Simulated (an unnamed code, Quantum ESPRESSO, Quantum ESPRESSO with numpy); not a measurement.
# Rb2Te: band edges in two programs, part 3 of 4

How far can the band-edge numbers of Rb2Te be trusted? Compute them twice, with different programs.

Quantum ESPRESSO 7.5 and the unnamed code; DFT LDA, scalar-relativistic, plane waves, GBRV ultrasoft pseudopotentials (the session's first sound run).

So far, gap on the ground-state mesh (eV): step 2 (ground state, Quantum ESPRESSO) 1.81.

**6. Deformation potentials, Quantum ESPRESSO**

Levels of different cells share no zero. Differences between bands need none; single edges are taken against the potential at the nuclei and a deep semicore band.

Numbers from this step:

| Item | Value |
| --- | --- |
| bulk modulus | 15.2 GPa |
| conduction volume potential | -0.288 eV, from the deepest semicore band |
| valence volume potential | 1.187 eV, from the deepest semicore band |
| C11 | 23.4 GPa |
| C12 | 11 GPa |
| C44 | 5.6 GPa |
| effective acoustic potentials | 0.29 eV, electrons, as the scattering model takes them: the volume part, with a shear part where a uniaxial potential or b and d were obtained; below cubic symmetry the r.m.s. over the strain directions that were run, each counted once |
| volume deformation potential of the gap | -1.475 eV, dE_gap/dlnV |
| pressure coefficient of the gap | 97 meV/GPa |

Central differences at +-0.01; hydro per unit volume strain; trig: xy = yz = xz; mean over a degenerate set; potential at the nuclei: smooth potential under a Gaussian of 0.2 Å, mean over atoms; neither reference gives absolute potentials. Deformation, by row:

```csv
strain,band,point,kx (Å⁻¹),ky (Å⁻¹),kz (Å⁻¹),"dE/d(strain), from the electrostatic potential at the nuclei (eV)",the same from the deepest semicore band (eV),lowest branch less the mean (eV),highest branch less the mean (eV)
hydro,conduction,Γ,0,0,0,-0.339,-0.288,-,-
hydro,valence,X,-0.761,0,0,1.136,1.187,0,0
zz,conduction,Γ,0,0,0,-0.339,-0.289,-,-
zz,valence,X,-0.761,0,0,0.754,0.805,-0.366,0.366
zz,valence,X,0,0,-0.761,1.904,1.954,0,0
trig,conduction,Γ,0,0,0,-0.01,-0.014,-,-
trig,valence,X,-0.761,0,0,-0.004,-0.008,-1.548,1.548
```

One per cent more volume, by uniform scaling, moves the gap of 1.81 eV by -15 meV.

**7. Zone-centre phonons and dielectric response, Quantum ESPRESSO**

The response to fields and displacements at Γ gives ε∞, the Born charges and the optical modes.

This step: DFT LDA, scalar-relativistic, plane waves, GBRV ultrasoft pseudopotentials (Quantum ESPRESSO 7.5).

Contents of ph.in:

```
phonons
 &inputph
    prefix='x',
    outdir='./tmp',
    fildyn='g.dyn',
    tr2_ph=1.0d-16,
    epsil=.true.,
 /
0.000000000 0.000000000 0.000000000
```

Contents of scf.in:

```
 &control
    calculation='scf',
    prefix='x',
    outdir='./tmp',
    pseudo_dir='./pseudo',
    tprnfor=.true.,
    tstress=.true.,
 /
 &system
    ibrav=0,
    nat=3,
    ntyp=2,
    ecutwfc=40.0,
    ecutrho=240.0,
    occupations='fixed',
    nbnd=14,
 /
 &electrons
    conv_thr=1.0d-12,
    mixing_beta=0.7,
    electron_maxstep=100,
 /
ATOMIC_SPECIES
 Rb     85.4678  Rb.upf
 Te    127.6000  Te.upf
CELL_PARAMETERS angstrom
     0.000000000    4.130512670    4.130512670
     4.130512670    0.000000000    4.130512670
     4.130512670    4.130512670    0.000000000
ATOMIC_POSITIONS crystal
 Rb     0.250000000   0.250000000   0.250000000
 Rb     0.750000000   0.750000000   0.750000000
 Te     0.000000000   0.000000000   0.000000000
K_POINTS automatic
 6 6 6 0 0 0
```

Command:

```
OMP_NUM_THREADS=1 mpirun -n 4 ph.x -nk 4 -in ph.in > ph.out
```

Output:

```text
[banner, memory and clock lines left out]
Program PHONON v.7.5

     ./tmp/x.save/

     IMPORTANT: XC functional enforced from input :
     Exchange-correlation= PZ
                           (   1   1   0   0   0   0   0)
     Any further DFT definition will be discarded
     Please, verify this is what you really want

     G-vector sticks info

     negative rho (up, down):  1.261E-01 0.000E+00
     Reading collected, re-writing distributed wavefunctions in ./tmp/

     Number and degeneracy of irreps per q-point
       N         xq(1)         xq(2)         xq(3)   N irreps
       1   0.000000000   0.000000000   0.000000000       3
        3   3   3

     Calculation of q =    0.0000000   0.0000000   0.0000000

     phonons

     bravais-lattice index     =            0
     lattice parameter (alat)  =      11.0387  a.u.
     unit-cell volume          =     951.1269 (a.u.)^3
     number of atoms/cell      =            3
     number of atomic types    =            2
     kinetic-energy cut-off    =      40.0000  Ry
     charge density cut-off    =     240.0000  Ry
     convergence threshold     =      1.0E-16
     beta                      =       0.7000
     number of iterations used =            4
     Exchange-correlation= PZ
                           (   1   1   0   0   0   0   0)

     celldm(1)=   11.03870  celldm(2)=    0.00000  celldm(3)=    0.00000
     celldm(4)=    0.00000  celldm(5)=    0.00000  celldm(6)=    0.00000

     crystal axes: (cart. coord. in units of alat)
               a(1) = (  0.0000  0.7071  0.7071 )
               a(2) = (  0.7071  0.0000  0.7071 )
               a(3) = (  0.7071  0.7071  0.0000 )

     reciprocal axes: (cart. coord. in units 2 pi/alat)
               b(1) = ( -0.7071  0.7071  0.7071 )
               b(2) = (  0.7071 -0.7071  0.7071 )
               b(3) = (  0.7071  0.7071 -0.7071 )

     Atoms inside the unit cell:

     Cartesian axes

     site n.  atom      mass           positions (alat units)
        1  Rb     85.4678   tau(    1) = (    0.35355    0.35355    0.35355  )
        2  Rb     85.4678   tau(    2) = (    1.06066    1.06066    1.06066  )
        3  Te    127.6000   tau(    3) = (    0.00000    0.00000    0.00000  )

     Computing dynamical matrix for
                    q = (   0.0000000   0.0000000   0.0000000 )

     49 Sym.Ops. (with q -> -q+G )

     G cutoff =  740.7764  (  59679 G-vectors)     FFT grid: ( 60, 60, 60)
     G cutoff =  493.8509  (  32647 G-vectors)  smooth grid: ( 45, 45, 45)
     number of k points=    16
                       cart. coord. in units 2pi/alat
        k(    1) = (   0.0000000   0.0000000   0.0000000), wk =   0.0092593
        k(    2) = (   0.1178511   0.1178511  -0.1178511), wk =   0.0740741
        k(    3) = (   0.2357023   0.2357023  -0.2357023), wk =   0.0740741
        k(    4) = (  -0.3535534  -0.3535534   0.3535534), wk =   0.0370370
        k(    5) = (   0.2357023   0.0000000  -0.0000000), wk =   0.0555556
        k(    6) = (   0.3535534   0.1178511  -0.1178511), wk =   0.2222222
        k(    7) = (  -0.2357023  -0.4714045   0.4714045), wk =   0.2222222
        k(    8) = (  -0.1178511  -0.3535534   0.3535534), wk =   0.2222222
        k(    9) = (   0.0000000  -0.2357023   0.2357023), wk =   0.1111111
        k(   10) = (   0.4714045   0.0000000  -0.0000000), wk =   0.0555556
        k(   11) = (  -0.1178511  -0.5892557   0.5892557), wk =   0.2222222
        k(   12) = (  -0.0000000  -0.4714045   0.4714045), wk =   0.1111111
        k(   13) = (  -0.7071068   0.0000000   0.0000000), wk =   0.0277778
        k(   14) = (  -0.2357023  -0.4714045   0.7071068), wk =   0.2222222
        k(   15) = (  -0.1178511  -0.3535534   0.5892557), wk =   0.2222222
        k(   16) = (  -0.7071068   0.2357023   0.0000000), wk =   0.1111111

     PseudoPot. # 1 for Rb read from file:
     ./pseudo/Rb.upf
     Pseudo is Ultrasoft + core correction, Zval =  9.0
     Using radial grid of  881 points,  6 beta functions with:
                l(1) =   0
                l(2) =   0
                l(3) =   1
                l(4) =   1
                l(5) =   2
                l(6) =   2
     Q(r) pseudized with  8 coefficients,  rinner =    1.900   1.900   1.900
                                                       1.900   1.900

     PseudoPot. # 2 for Te read from file:
     ./pseudo/Te.upf
     Pseudo is Ultrasoft + core correction, Zval =  6.0
     Using radial grid of  891 points,  5 beta functions with:
                l(1) =   0
                l(2) =   0
                l(3) =   1
                l(4) =   1
                l(5) =   2
     Q(r) pseudized with  6 coefficients,  rinner =    1.800   1.800   1.800
                                                       1.800   1.800

     Mode symmetry, O_h (m-3m)  point group:

     Electric field:
     Dielectric constant
     Born effective charges as d Force / d E

     Atomic displacements:
     There are    3 irreducible representations

     Representation     1      3 modes -  To be done

     Representation     2      3 modes -  To be done

     Representation     3      3 modes -  To be done

     Alpha used in Ewald sum =   2.3000

     negative rho (up, down):  1.261E-01 0.000E+00

     Electric Fields Calculation

      thresh= 1.000E-02 alpha_mix =  0.700 |ddv_scf|^2 =  2.072E-07

      thresh= 4.552E-05 alpha_mix =  0.700 |ddv_scf|^2 =  3.678E-08

      thresh= 1.918E-05 alpha_mix =  0.700 |ddv_scf|^2 =  2.106E-10

      thresh= 1.451E-06 alpha_mix =  0.700 |ddv_scf|^2 =  1.615E-11

      thresh= 4.019E-07 alpha_mix =  0.700 |ddv_scf|^2 =  3.652E-13

      thresh= 6.043E-08 alpha_mix =  0.700 |ddv_scf|^2 =  6.394E-16

      thresh= 2.529E-09 alpha_mix =  0.700 |ddv_scf|^2 =  2.451E-17

     End of electric fields calculation

          Dielectric constant in cartesian axis

          (       3.621388735      -0.000000000      -0.000000000 )
          (      -0.000000000       3.621388735      -0.000000000 )
          (      -0.000000000      -0.000000000       3.621388735 )

          Effective charges (d Force / dE) in cartesian axis without acoustic sum rule applied (asr)

           atom    1  Rb    Mean Z*:        0.94339
      Ex  (        0.94339        0.00000       -0.00000 )
      Ey  (        0.00000        0.94339        0.00000 )
      Ez  (       -0.00000        0.00000        0.94339 )
           atom    2  Rb    Mean Z*:        0.94339
      Ex  (        0.94339        0.00000        0.00000 )
      Ey  (        0.00000        0.94339       -0.00000 )
      Ez  (        0.00000       -0.00000        0.94339 )
           atom    3  Te    Mean Z*:       -1.88329
      Ex  (       -1.88329        0.00000        0.00000 )
      Ey  (        0.00000       -1.88329        0.00000 )
      Ez  (        0.00000        0.00000       -1.88329 )

          Effective charges Sum: Mean:        0.00349
              0.00349        0.00000        0.00000
              0.00000        0.00349        0.00000
              0.00000        0.00000        0.00349

          Effective charges (d Force / dE) in cartesian axis with asr applied:
           atom    1  Rb    Mean Z*:        0.94222
      E*x (        0.94222        0.00000       -0.00000 )
      E*y (        0.00000        0.94222        0.00000 )
      E*z (       -0.00000        0.00000        0.94222 )
           atom    2  Rb    Mean Z*:        0.94222
      E*x (        0.94222        0.00000        0.00000 )
      E*y (        0.00000        0.94222       -0.00000 )
      E*z (        0.00000       -0.00000        0.94222 )
           atom    3  Te    Mean Z*:       -1.88445
      E*x (       -1.88445       -0.00000        0.00000 )
      E*y (       -0.00000       -1.88445       -0.00000 )
      E*z (        0.00000        0.00000       -1.88445 )

     Representation #   1 modes #   1   2   3

     Self-consistent Calculation

      thresh= 1.000E-02 alpha_mix =  0.700 |ddv_scf|^2 =  1.212E-07

      thresh= 3.482E-05 alpha_mix =  0.700 |ddv_scf|^2 =  1.809E-08

      thresh= 1.345E-05 alpha_mix =  0.700 |ddv_scf|^2 =  3.169E-11

      thresh= 5.630E-07 alpha_mix =  0.700 |ddv_scf|^2 =  8.519E-13

      thresh= 9.230E-08 alpha_mix =  0.700 |ddv_scf|^2 =  4.084E-15

      thresh= 6.391E-09 alpha_mix =  0.700 |ddv_scf|^2 =  6.635E-18

     End of self-consistent calculation

     Convergence has been achieved

     Representation #   2 modes #   4   5   6

     Self-consistent Calculation

      thresh= 1.000E-02 alpha_mix =  0.700 |ddv_scf|^2 =  2.031E-08

      thresh= 1.425E-05 alpha_mix =  0.700 |ddv_scf|^2 =  4.168E-09

      thresh= 6.456E-06 alpha_mix =  0.700 |ddv_scf|^2 =  2.441E-11

[...]
thresh= 1.244E-09 alpha_mix =  0.700 |ddv_scf|^2 =  3.452E-18

     End of self-consistent calculation

     Convergence has been achieved

     Representation #   3 modes #   7   8   9

     Self-consistent Calculation

      thresh= 1.000E-02 alpha_mix =  0.700 |ddv_scf|^2 =  6.004E-08

      thresh= 2.450E-05 alpha_mix =  0.700 |ddv_scf|^2 =  8.272E-09

      thresh= 9.095E-06 alpha_mix =  0.700 |ddv_scf|^2 =  1.301E-10

      thresh= 1.141E-06 alpha_mix =  0.700 |ddv_scf|^2 =  3.361E-12

      thresh= 1.833E-07 alpha_mix =  0.700 |ddv_scf|^2 =  4.215E-14

      thresh= 2.053E-08 alpha_mix =  0.700 |ddv_scf|^2 =  1.069E-16

      thresh= 1.034E-09 alpha_mix =  0.700 |ddv_scf|^2 =  4.363E-18

     End of self-consistent calculation

     Convergence has been achieved

     Number of q in the star =    1
     List of q in the star:
          1   0.000000000   0.000000000   0.000000000

          Dielectric constant in cartesian axis

          (       3.621388735      -0.000000000      -0.000000000 )
          (      -0.000000000       3.621388735      -0.000000000 )
          (      -0.000000000      -0.000000000       3.621388735 )

          Effective charges (d Force / dE) in cartesian axis without acoustic sum rule applied (asr)

           atom    1  Rb    Mean Z*:        0.94339
      Ex  (        0.94339        0.00000       -0.00000 )
      Ey  (        0.00000        0.94339        0.00000 )
      Ez  (       -0.00000        0.00000        0.94339 )
           atom    2  Rb    Mean Z*:        0.94339
      Ex  (        0.94339        0.00000        0.00000 )
      Ey  (        0.00000        0.94339       -0.00000 )
      Ez  (        0.00000       -0.00000        0.94339 )
           atom    3  Te    Mean Z*:       -1.88329
      Ex  (       -1.88329        0.00000        0.00000 )
      Ey  (        0.00000       -1.88329        0.00000 )
      Ez  (        0.00000        0.00000       -1.88329 )

          Effective charges Sum: Mean:        0.00349
              0.00349        0.00000        0.00000
              0.00000        0.00349        0.00000
              0.00000        0.00000        0.00349

          Effective charges (d Force / dE) in cartesian axis with asr applied:
           atom    1  Rb    Mean Z*:        0.94222
      E*x (        0.94222        0.00000       -0.00000 )
      E*y (        0.00000        0.94222        0.00000 )
      E*z (       -0.00000        0.00000        0.94222 )
           atom    2  Rb    Mean Z*:        0.94222
      E*x (        0.94222        0.00000        0.00000 )
      E*y (        0.00000        0.94222       -0.00000 )
      E*z (        0.00000       -0.00000        0.94222 )
           atom    3  Te    Mean Z*:       -1.88445
      E*x (       -1.88445       -0.00000        0.00000 )
      E*y (       -0.00000       -1.88445       -0.00000 )
      E*z (        0.00000        0.00000       -1.88445 )

     Diagonalizing the dynamical matrix

     q = (    0.000000000   0.000000000   0.000000000 )

 **************************************************************************
     freq (    1) =      -0.181979 [THz] =      -6.070167 [cm-1]
     freq (    2) =      -0.181979 [THz] =      -6.070167 [cm-1]
     freq (    3) =      -0.181979 [THz] =      -6.070167 [cm-1]
     freq (    4) =       2.271191 [THz] =      75.758779 [cm-1]
     freq (    5) =       2.271191 [THz] =      75.758779 [cm-1]
     freq (    6) =       2.271191 [THz] =      75.758779 [cm-1]
     freq (    7) =       2.723908 [THz] =      90.859777 [cm-1]
     freq (    8) =       2.723908 [THz] =      90.859777 [cm-1]
     freq (    9) =       2.723908 [THz] =      90.859777 [cm-1]
 **************************************************************************

     Mode symmetry, O_h (m-3m)  point group:

     freq (   1-   3) =         -6.1  [cm-1]   --> T_1u G_15  G_4- I
     freq (   4-   6) =         75.8  [cm-1]   --> T_2g G_25' G_5+ R
     freq (   7-   9) =         90.9  [cm-1]   --> T_1u G_15  G_4- I
```

ε∞:

```
3.62 0.00 0.00
0.00 3.62 0.00
0.00 0.00 3.62
```

Born charge (rows field, columns displacement), before the sum rule (e), principal values of the symmetric part by kind of site:

```csv
atom,atoms with these values,low,middle,high,mean
Rb1,2,0.94,0.94,0.94,0.94
Te3,1,-1.88,-1.88,-1.88,-1.88
```

In full for Rb1:

```
0.94 0.00 0.00
0.00 0.94 0.00
0.00 0.00 0.94
```

Normalised displacements of the dynamical-matrix file; no sum rule. Modes at Γ, with each element's share of the kinetic energy (negative means imaginary):

```csv
mode,frequency (cm⁻¹),symmetry,Rb %,Te %
1,-6.1,T_1u G_15 G_4- I,57,43
2,-6.1,T_1u G_15 G_4- I,57,43
3,-6.1,T_1u G_15 G_4- I,57,43
4,75.8,T_2g G_25' G_5+ R,100,0
5,75.8,T_2g G_25' G_5+ R,100,0
6,75.8,T_2g G_25' G_5+ R,100,0
7,90.9,T_1u G_15 G_4- I,43,57
8,90.9,T_1u G_15 G_4- I,43,57
9,90.9,T_1u G_15 G_4- I,43,57
```

Displacements in mode 4 (75.8 cm⁻¹), the largest set to 1:
```
Rb1  0.58 -0.40 -1.00
Rb2 -0.58  0.40  1.00
Te3  0.00  0.00  0.00
```

Displacements in mode 7 (90.9 cm⁻¹), the largest set to 1:
```
Rb1 -0.14  0.32 -0.74
Rb2 -0.14  0.32 -0.74
Te3  0.19 -0.43  1.00
```

The ε∞ is isotropic, 3.62. Mean Born charge (rows field, columns displacement), before the sum rule: Rb1 0.94, Te3 -1.88 e.

**8. Modes, infrared intensities and the static constant, Quantum ESPRESSO**

The dynamical matrix is diagonalised with the sum rule, and the modes' dipoles give the ionic part of the static constant.

Contents of dynmat.in:

```
 &input
    fildyn='g.dyn',
    asr='simple',
    fileig='dynmat.eig',
    lperm=.true.,
 /
```

Command:

```
dynmat.x -in dynmat.in > dynmat.out
```

Output:

```text
[banner, memory and clock lines left out]
Program DYNMAT v.7.5

     Reading Dynamical Matrix from file g.dyn
     ...Force constants read
     ...epsilon and Z* read
     A direction for q was not specified:TO-LO splitting will be absent

     Polarizability (A^3 units)
     multiply by 0.533676 for Clausius-Mossotti correction
        29.401090   -0.000000   -0.000000
        -0.000000   29.401090   -0.000000
        -0.000000   -0.000000   29.401090

     IR activities are in (D/A)^2/amu units

# mode   [cm-1]    [THz]      IR
    1     -0.00   -0.0000    0.0000
    2     -0.00   -0.0000    0.0000
    3      0.00    0.0000    0.0000
    4     76.09    2.2813    0.0000
    5     76.09    2.2813    0.0000
    6     76.09    2.2813    0.0000
    7     91.04    2.7292    1.1214
    8     91.04    2.7292    1.1214
    9     91.04    2.7292    1.1214

Electronic dielectric permittivity tensor (relative, adimensional)
         3.621389   -0.000000   -0.000000
        -0.000000    3.621389   -0.000000
        -0.000000   -0.000000    3.621389

 ... with zone-center polar mode contributions
         5.668959    0.000000    0.000000
         0.000000    5.668959   -0.000000
         0.000000   -0.000000    5.668959

0    -0.509386   0.000000   )
 (  0.000020   0.000000     0.063716   0.000000    -0.509386   0.000000   )
 ( -0.000027   0.000000    -0.085356   0.000000     0.682384   0.000000   )
     freq (    9) =       2.729178 [THz] =      91.035587 [cm-1]
 (  0.004351   0.000000    -0.509367   0.000000    -0.063714   0.000000   )
 (  0.004351   0.000000    -0.509367   0.000000    -0.063714   0.000000   )
 ( -0.005828   0.000000     0.682359   0.000000     0.085352   0.000000   )
 **************************************************************************
```

Unit eigenvectors of the mass-weighted matrix after the sum rule; no LO-TO term. The modes at Γ (shares of kinetic energy by element, %):

```csv
mode,frequency (cm⁻¹),symmetry,Rb %,Te %
1,0.0,T_1u G_15 G_4- I,57,43
2,0.0,T_1u G_15 G_4- I,57,43
3,0.0,T_1u G_15 G_4- I,57,43
4,76.1,T_2g G_25' G_5+ R,100,0
5,76.1,T_2g G_25' G_5+ R,100,0
6,76.1,T_2g G_25' G_5+ R,100,0
7,91.0,T_1u G_15 G_4- I,43,57
8,91.0,T_1u G_15 G_4- I,43,57
9,91.0,T_1u G_15 G_4- I,43,57
```

Each mode apart, no LO-TO term. Lines of the infrared spectrum (strongest = 100):

```csv
position (cm⁻¹),lines merged,label,"IR intensity, relative"
76,3,T_2g G_25' G_5+ R,0.0
91,3,T_1u G_15 G_4- I,100
```

ε₀ (ions relaxed, fixed cell):

```
5.67 0.00 0.00
0.00 5.67 0.00
0.00 0.00 5.67
```

The highest mode in this list at Γ, 91.0 cm⁻¹, has its largest share on Te (57 % of the kinetic energy). The strongest infrared line lies at 91 cm⁻¹ (T_1u G_15 G_4- I).

(Continued in part 4 of 4.)

[Launcher and loader lines and one remark on files are left out of these logs.]

[Logs are printed without paths, hosts, clocks, repeated set-up lines and the standing remarks that a program may print on its own settings, such as how far it seeks lower states.]

[Hosts, paths, dates, database ids (printed as entryN), source tags and the programs' standing remarks are cut or masked in the printed files.]
